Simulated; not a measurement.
# MgCl2 (model structure): convergence and level of theory in optics

How far do the settings move the optical read-outs of MgCl2 (model structure)? The structure is a model built here, which may or may not match a known phase.

Calculated with an electronic-structure code; DFT, PBE, plane-wave PAW, default files, scalar-relativistic, independent-particle optical response without local fields.

Most raw output is cut from this account.

In doubt: masses and optical values from hybrid runs of this build are listed as unsure, which bears on optical spectra.

### 1. Set-up

The cell holds 3 atoms: 2 Cl and 1 Mg. Its edges and angles: a = 3.828 Å, b = 3.828 Å, c = 29.503 Å, α = 90.0°, β = 90.0°, γ = 60.2°. All Cd replaced by Mg in a single layer of CdCl2. Vacuum lies along c. The height across the vacuum is the one that the program set for its solve, not the one typed.

Structure file:

```cif
data_structure
_symmetry_space_group_name_H-M 'P 1'
_symmetry_Int_Tables_number 1
_cell_length_a 3.8280
_cell_length_b 3.8277
_cell_length_c 29.5033
_cell_angle_alpha 90.000
_cell_angle_beta 90.000
_cell_angle_gamma 60.219
_cell_volume 375.20
loop_
_atom_site_label
_atom_site_type_symbol
_atom_site_fract_x
_atom_site_fract_y
_atom_site_fract_z
_atom_site_occupancy
Cl1 Cl 0.00000 0.00000 0.36819 1
Cl2 Cl 0.33434 0.33099 0.27153 1
Mg3 Mg 0.66717 0.66549 0.31986 1
```

### 2. Relaxation

The structure was built or cut out here, so it is relaxed before any spectrum is computed.

This step: DFT, PBE, plane-wave PAW, default files, scalar-relativistic, relaxation.

input.yaml

```yaml
crystal:
  lattice:
    - [3.82796419, 0.0, 0.0]
    - [1.9011766, 3.32215699, 0.0]
    - [0.0, 0.0, 18.87396684]
  atoms:
    - { symbol: Cl, position: [0.0, 0.0, 0.57554503] }
    - { symbol: Cl, position: [0.33434183, 0.33098603, 0.42445497] }
    - { symbol: Mg, position: [0.66717091, 0.66549302, 0.5] }
  periodic: [true, true, false]
kpoints:
  mp_grid: { grid: [8, 8, 1] }
scf:
  occupations: { method: fermi_dirac, width: 0.05 }
hamiltonian:
  xc: pbe
  pseudopotentials: { kind: paw }
output:
  forces: true
  stress: true
relax:
  f_tol: 0.02
  max_steps: 50
  cell: {}
```

Launch:

```bash
> dft run input.yaml --threads 4 --pin off --max-ram 8192MiB --backend cpu --events-out ev --progress --plain --runs-dir out
```

The job ended after 5.2 s (4 threads of AMD EPYC 9R45, shared host; peak memory 0.74 GiB).

With the open boundary the program solves in a cell lengthened to 29.5 Å along the normal; volumes below are of that cell.

The steps of the relaxation:

```
step  energy less that of the first step (eV)  largest force component (eV/Å)  volume (Å³)
   1                                   0.0000                          0.6038       375.20
   2                                  -0.0769                          0.3244       367.68
   3                                  -0.1121                          0.0224       360.04
   4                                  -0.1269                          0.0165       348.83
   5                                  -0.1280                          0.0013       345.35
  6*                                  -0.1280                          0.0012       345.35
```

Relaxation steps marked * repeat the geometry before them on a plane-wave basis chosen anew for their cell, so energy and pressure can jump there.

The run keeps the 2 symmetry operations that it works with, so distortions that break them were not tested.

```csv
cell as run,before,after,change
a (Å),3.828,3.676,-4.0 %
b (Å),3.828,3.676,-4.0 %
γ (°),60.22,60.01,-0.3 %
```

The atoms that moved most (Å, along periodic axes as changes of fractional coordinates times the final cell, across vacuum about the mean position):

| atom | dx | dy | dz | length |
| --- | --- | --- | --- | --- |
| Cl2 | 0.000 | 0.004 | 0.054 | 0.054 |
| Cl1 | 0.000 | -0.004 | -0.054 | 0.054 |

Final coordinates:

```xyz
3
Lattice="3.6763 0.0067 0.0000 1.8317 3.1873 0.0000 0.0000 0.0000 29.5033" Properties=species:S:1:pos:R:3
Cl   -0.0005   -0.0039   10.8092
Cl    1.8359    1.0611    8.0647
Mg    3.6717    2.1256    9.4370
```

The relaxation ends with a largest force component of 0.0012 eV/Å.

### 3. Spectrum

With the density converged, the vertical transitions are summed over the zone.

This step: DFT, PBE, plane-wave PAW, default files, scalar-relativistic, independent-particle optical response without local fields.

input.yaml

```yaml
crystal:
  lattice:
    - [3.6763063015, 0.0067303222, 0.0]
    - [1.8316960018, 3.1873374289, 0.0]
    - [0.0, 0.0, 17.74]
  atoms:
    - { symbol: Cl, position: [0.0004710623, -0.0012090596, 0.5773535801] }
    - { symbol: Cl, position: [0.3338707644, 0.332195093, 0.4226464199] }
    - { symbol: Mg, position: [0.6671709133, 0.6654930167, 0.5] }
kpoints:
  mp_grid: { grid: [8, 8, 1] }
scf:
  occupations: { method: fixed }
hamiltonian:
  xc: pbe
  pseudopotentials: { kind: paw }
output:
  optics:
    e_range: [0, 15]
    de: 0.05
    sigma: 0.1
    nscf_kmesh: { grid: [16, 16, 1] }
    bands: { spectra_wanted_up_to: 15 }
```

The job ended after 16 s (4 threads; peak memory 1.9 GiB).

Numbers from this step:

* static polarisability along x: 1.049 Å
* onset (0.5 % absorbance, or the direct gap if higher): 5.974 eV
* strongest absorbance peak: 11.08 eV
* peak absorbance: 20.32 %
* least direct gap on the mesh: 5.974 eV
* bands summed: 45
* spectra valid up to: 19.70 eV
* program's estimate of the k-sum error in Im epsilon: 0.07 %
* electrons in the f-sum: 13.10

The absorbance of the free sheet, E ∥ x or y has structure finer than the step of the table below, so its rows give means over 0.5 eV, whole bins alone (the curve runs from 0 to 15 eV). Peaks (eV: height): 8.40: 18.8, 9.85: 15.8, 11.10: 20.3, 13.80: 9.48.

Table of absorbance of the free sheet, E ∥ x or y by photon energy; means over each step:

| photon energy (eV) | absorbance of the free sheet, E ∥ x or y (%) |
| --- | --- |
| 5.5 | 1.0e-4 |
| 6.0 | 1.30 |
| 6.5 | 2.22 |
| 7.0 | 2.31 |
| 7.5 | 3.94 |
| 8.0 | 11.9 |
| 8.5 | 16.5 |
| 9.0 | 11.4 |
| 9.5 | 12.4 |
| 10.0 | 14.5 |
| 10.5 | 13.4 |
| 11.0 | 17.5 |
| 11.5 | 15.0 |
| 12.0 | 8.04 |
| 12.5 | 7.36 |
| 13.0 | 7.78 |
| 13.5 | 6.48 |
| 14.0 | 7.05 |
| 14.5 | 4.78 |

### 4. Coarser mesh, 8×8×1

The spectrum is a sum over the zone, so the mesh is the first thing to converge.

Changes to input.yaml since step 3:

```diff
@@ -21,3 +21,3 @@
     sigma: 0.1
-    nscf_kmesh: { grid: [16, 16, 1] }
+    nscf_kmesh: { grid: [8, 8, 1] }
     bands: { spectra_wanted_up_to: 15 }
```

Run time: 6.1 s. Hardware: 4 threads; peak memory 1 GiB.

Read-outs, printed or worked out from the files:

```
static polarisability along x                       : 1.048 Å
program's estimate of the k-sum error in Im epsilon : 0.06 %
```

The absorbance of the free sheet has structure finer than the step of the table below, so its rows give means over 0.5 eV, whole bins alone (the curve runs from 0 to 15 eV). Peaks (eV: height): base run 8.40: 18.8, 9.85: 15.8, 11.10: 20.3, 13.80: 9.48; coarser mesh, 8×8×1 8.40: 18.8, 9.85: 15.8, 11.10: 20.3, 13.80: 9.47.

The runs together. The absorbance of the free sheet by photon energy; means over each step:

```csv
photon energy (eV),base run (%),"coarser mesh, 8×8×1 (%)"
5.5,1.0e-4,1.0e-4
6.0,1.30,1.30
6.5,2.22,2.22
7.0,2.31,2.31
7.5,3.94,3.93
8.0,11.9,11.9
8.5,16.5,16.5
9.0,11.4,11.4
9.5,12.4,12.4
10.0,14.5,14.5
10.5,13.4,13.4
11.0,17.5,17.5
11.5,15.0,15.0
12.0,8.04,8.04
12.5,7.36,7.36
13.0,7.78,7.78
13.5,6.48,6.48
14.0,7.05,7.05
14.5,4.78,4.78
```

The static polarisability stays at 1.05 Å, the least direct gap stays at 5.97 eV, the onset stays at 5.97 eV and the strongest peak stays at 11.1 eV, in 39 % of the base run's time.

### 5. Hybrid HSE06

With a share of exact exchange the empty bands move up; the electron-hole attraction is still left out at this level.

This step: DFT, HSE06, plane-wave PAW, default files, scalar-relativistic, independent-particle optical response without local fields.

Changes to input.yaml since step 4:

```diff
@@ -10,7 +10,8 @@
 kpoints:
-  mp_grid: { grid: [8, 8, 1] }
+  mp_grid: { grid: [5, 5, 1] }
 scf:
   occupations: { method: fixed }
+  n_extra_bands: 16
 hamiltonian:
-  xc: pbe
+  xc: hse06
   pseudopotentials: { kind: paw }
@@ -20,4 +21,4 @@
     de: 0.05
-    sigma: 0.1
+    sigma: 0.15
     nscf_kmesh: { grid: [8, 8, 1] }
-    bands: { spectra_wanted_up_to: 15 }
+    bands: scf
```

Run time: 9.5 min. Hardware: 4 threads; peak memory 2.8 GiB.

Read-outs, printed or worked out from the files:

* static polarisability along x: 0.7971 Å
* least direct gap on the mesh: 7.356 eV
* bands summed: 28
* spectra valid up to: 12.73 eV
* electrons in the f-sum: 12.01

The sum runs over mesh points 0.25 Å⁻¹ apart with no interpolation, so peaks are partly noise of the mesh and static values carry its error.

The runs together. Absorbance of the free sheet against photon energy; read off at these points:

```csv
photon energy (eV),base run (%),hybrid HSE06 (%)
5.50,0,0
6.00,1.56,0
6.50,2.21,0
7.00,2.28,0.00669
7.50,4.04,0.806
8.00,12.5,3.33
8.40,18.8,1.61
8.50,17.3,0.625
9.00,10.7,6.35
9.50,11.8,16.7
9.85,15.8,15.3
10.00,15.4,13.7
10.50,14.0,16.5
11.00,19.1,10.6
11.10,20.3,11.6
11.35,18.6,19.6
11.50,14.9,15.7
12.00,7.96,16.1
12.50,7.84,19.2
13.00,8.68,-
13.50,5.95,-
13.80,9.48,-
14.00,6.56,-
14.50,4.93,-
15.00,3.76,-
```

The static polarisability goes from 1.05 to 0.797 Å and the least direct gap goes from 5.97 to 7.36 eV, at 37 times the base run's time. The lines are 0.15 eV wide here and 0.1 eV there, which moves peaks by itself. Part of this change is the error of a sum at mesh points without interpolation, not the method.

### 6. Runs side by side

Times are for 4 threads of AMD EPYC 9R45, shared host. Results by setting:

| no. | run | static polarisability along x (Å) | least direct gap on the mesh (eV) | time | memory (GiB) |
| --- | --- | --- | --- | --- | --- |
| 1 | spectrum | 1.049 | 5.974 | 16 s | 1.9 |
| 2 | coarser mesh, 8×8×1 | 1.048 | 5.974 | 6.1 s | 1.0 |
| 3 | hybrid HSE06 (k not converged) | 0.7971 | 7.356 | 9.5 min | 2.8 |

### 7. Summary of results

| Quantity | Value |
| --- | --- |
| static polarisability along x | 1.05 Å |
| onset (0.5 % absorbance, or the direct gap if higher) | 5.97 eV |
| strongest absorbance peak | 11.1 eV |
| peak absorbance | 20.3 % |

**Reading.** The static polarisability moves most in “hybrid HSE06” (-24 %, partly through the sum over k). It changes by under 1 % in “coarser mesh, 8×8×1”. Lines 0.1 eV wide carry a tail of absorption under the direct gap, past the threshold already at 5.91 eV. Across the runs of step 6 the static polarisability along x runs from 0.797 Å (hybrid HSE06 (k not converged)) to 1.05 Å (spectrum), while the wall time spans a factor of 93. Excitons and phonon-assisted transitions are missing, and so are local fields; PBE gaps are as a rule too small, which pulls the onset down and the polarisability up. In the base run ε includes the program's bounded estimate of what the bands above those summed add. In the base run the cell is 17.7 Å high, and the in-plane polarisability is (ε − 1) times that height over 4π; a run in another cell uses its own height.

[Logs are printed without paths, hosts, clocks, repeated set-up lines and the standing remarks that a program may print on its own settings, such as how far it seeks lower states.]

[Hosts, paths, dates, database ids (printed as entryN), source tags and the programs' standing remarks are cut or masked in the printed files.]
